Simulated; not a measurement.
In doubt: one-shot GW on d or f shells is unsure, so the values of those runs are not to be relied on.

A series of runs on K2RbCoF6 (Fm-3m).

Symmetry: Fm-3m, No. 225, cubic system. Conventional cell: a = 8.955 Å, b = 8.955 Å, c = 8.955 Å, α = 90.00°, β = 90.00°, γ = 90.00°. Nearest to K lie 12 F at 3.19 Å. Rb has 6 F at 2.61 Å nearest. Nearest to Co lie 6 F at 1.87 Å. Nearest to F lie 1 Co at 1.87 Å and 1 Rb at 2.61 Å and 4 K at 3.19 Å. Farther neighbours and most contacts between anions are not listed.

```cif
data_structure
_symmetry_space_group_name_H-M 'P 1'
_symmetry_Int_Tables_number 1
_cell_length_a 6.3320
_cell_length_b 6.3320
_cell_length_c 6.3320
_cell_angle_alpha 60.000
_cell_angle_beta 60.000
_cell_angle_gamma 60.000
_cell_volume 179.51
loop_
_atom_site_label
_atom_site_type_symbol
_atom_site_fract_x
_atom_site_fract_y
_atom_site_fract_z
_atom_site_occupancy
K1 K 0.75000 0.75000 0.75000 1
K2 K 0.25000 0.25000 0.25000 1
Rb3 Rb 0.50000 0.50000 0.50000 1
Co4 Co 0.00000 0.00000 0.00000 1
F5 F 0.79126 0.20874 0.20874 1
F6 F 0.20874 0.20874 0.79126 1
F7 F 0.20874 0.79126 0.79126 1
F8 F 0.20874 0.79126 0.20874 1
F9 F 0.79126 0.20874 0.79126 1
F10 F 0.79126 0.79126 0.20874 1
```

The cell and positions are those that the Materials Project relaxed with its own functionals (PBE, PBE+U or r2SCAN), kept fixed.

Gaps on one mesh (2×2×2 mesh, 748 empty bands, screening to 150 eV, PAW set soft_1 files) as the start is changed. Program: an electronic-structure code.

```tsv
run	U (eV)	start gap (eV)	G0W0 gap (eV)
PBE	0	1.566	5.016
PBE+U(Co-d,3)	3	3.116	5.938
PBE+U(Co-d,4)	4	3.559	6.292
```

Fit the last column against U by a straight line and predict the withheld run, PBE+U(Co-d,2) (U = 2). How good is the prediction?

Least squares: the means are x = 2.333 and y = 5.749 eV; Σ(x − x̄)(y − ȳ) = 2.741 and Σ(x − x̄)² = 8.667, so the slope is 0.3163.

G0W0: 5.011 +0.3163 x eV, with an r.m.s. residual of 0.016 eV. It predicts 5.643 eV; the run gave 5.619 eV, a miss of −0.024 eV, 2 % of the range of the series. The prediction is good.

The start's gap rises by 0.50 eV per unit and the G0W0 gap by 0.32 eV, 63 % of it: G0W0 removes part of the dependence on its start, not all.

Limits: not at the basis limit; no spin polarisation; d states lean on the start; no spin-orbit coupling; coarse k mesh.

Measured cost of this study's runs, whether or not they are used above (G0W0, K2RbCoF6, 10 atoms, k-mesh 2×2×2, cutoff 420 eV, 748 empty bands, screening cutoff 150 eV, contour deformation), all on 1 × NVIDIA H100 80GB HBM3 (shared by up to 6 runs) with 2 threads of AMD EPYC 7R13 (Zen 3), shared host:

| level | runs | wall time |
| --- | --- | --- |
| PBE | 1 | 10 s |
| PBE+U | 3 | 9.5 to 14 s each |

[Paths, hosts, dates, memory and timing lines, banners, echoed tables and standing remarks are left out of the program output.]

[Logs are printed without paths, hosts, clocks, repeated set-up lines and the standing remarks that a program may print on its own settings, such as how far it seeks lower states.]

[Runs of the session that timed out or met a known fault of the program may be left out.]

[Cells called generated may have been cut or substituted from an entry of the Crystallography Open Database or the Materials Project.]

[Hosts, paths, dates, database ids (printed as entryN), source tags and the programs' standing remarks are cut or masked in the printed files.]
